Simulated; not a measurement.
## Lattice dynamics of YS (Fm-3m)

The structure is cubic, space group Fm-3m (No. 225). The conventional cell has a = 5.459 Å, b = 5.459 Å, c = 5.459 Å, α = 90.00°, β = 90.00°, γ = 90.00°. Nearest to Y lie 6 S at 2.73 Å. S has 6 Y at 2.73 Å nearest. Farther neighbours and most contacts between anions are not listed.

```xyz
2
Lattice="0.0000 2.7293 2.7293 2.7293 0.0000 2.7293 2.7293 2.7293 0.0000" Properties=species:S:1:pos:R:3 pbc="T T T"
Y     2.7293    2.7293    2.7293
S     0.0000    0.0000    0.0000
```

```yaml
method: DFT PBEsol, scalar-relativistic, plane waves, norm-conserving pseudopotentials
program: unnamed code
settings_of_one_run: cutoff 979.61 eV, 12×12×12 k-mesh, 4×4×4 q-mesh, Methfessel-Paxton occupations, smearing width 0.15 eV
cost: 4 runs, 10 min in all on 4 threads of Arm Neoverse V2, shared host (the runs of this entry)
notes: With no gap, or one that is small against the smearing, the frequencies hang on the k mesh and the smearing, most of all near Kohn anomalies. The phonon runs are without spin polarisation, although the cell has an odd electron count. These are harmonic frequencies at zero temperature: anharmonic shifts, linewidths and thermal expansion are left out.
space_group_after_relaxation_within_0p01_a: Fm-3m
volume_per_atom: 20.3 Å³
electronic_character: no gap on this mesh
highest_optical_mode_at_the_zone_centre_no_lo_to_term: 300 cm⁻¹
lowest_optical_zone_centre_mode: 300 cm⁻¹
lowest_mode_on_the_q_mesh_acoustic_modes_at_gamma_apart: 72.5 cm⁻¹
highest_frequency_on_the_path_or_at_a_solved_wavevector: 302 cm⁻¹
zero_point_energy_per_atom: 37.8 meV
heat_capacity_at_300_k: 22.8 J/(mol atoms K)
vibrational_entropy_at_300_k: 29.7 J/(mol atoms K)
debye_temperature_second_moment: 413 K
imaginary_modes_on_the_4x4x4_q_mesh: none
```

The structure is a minimum as far as tested: no mode is imaginary at the 8 irreducible wavevectors of the 4×4×4 mesh, and the softest away from the acoustic zeros lies at 72 cm⁻¹. The optical modes at Γ form one degenerate level at 300 cm⁻¹.

[Logs are printed without paths, hosts, clocks, repeated set-up lines and the standing remarks that a program may print on its own settings, such as how far it seeks lower states.]

[Hosts, paths, dates, database ids (printed as entryN), source tags and the programs' standing remarks are cut or masked in the printed files.]
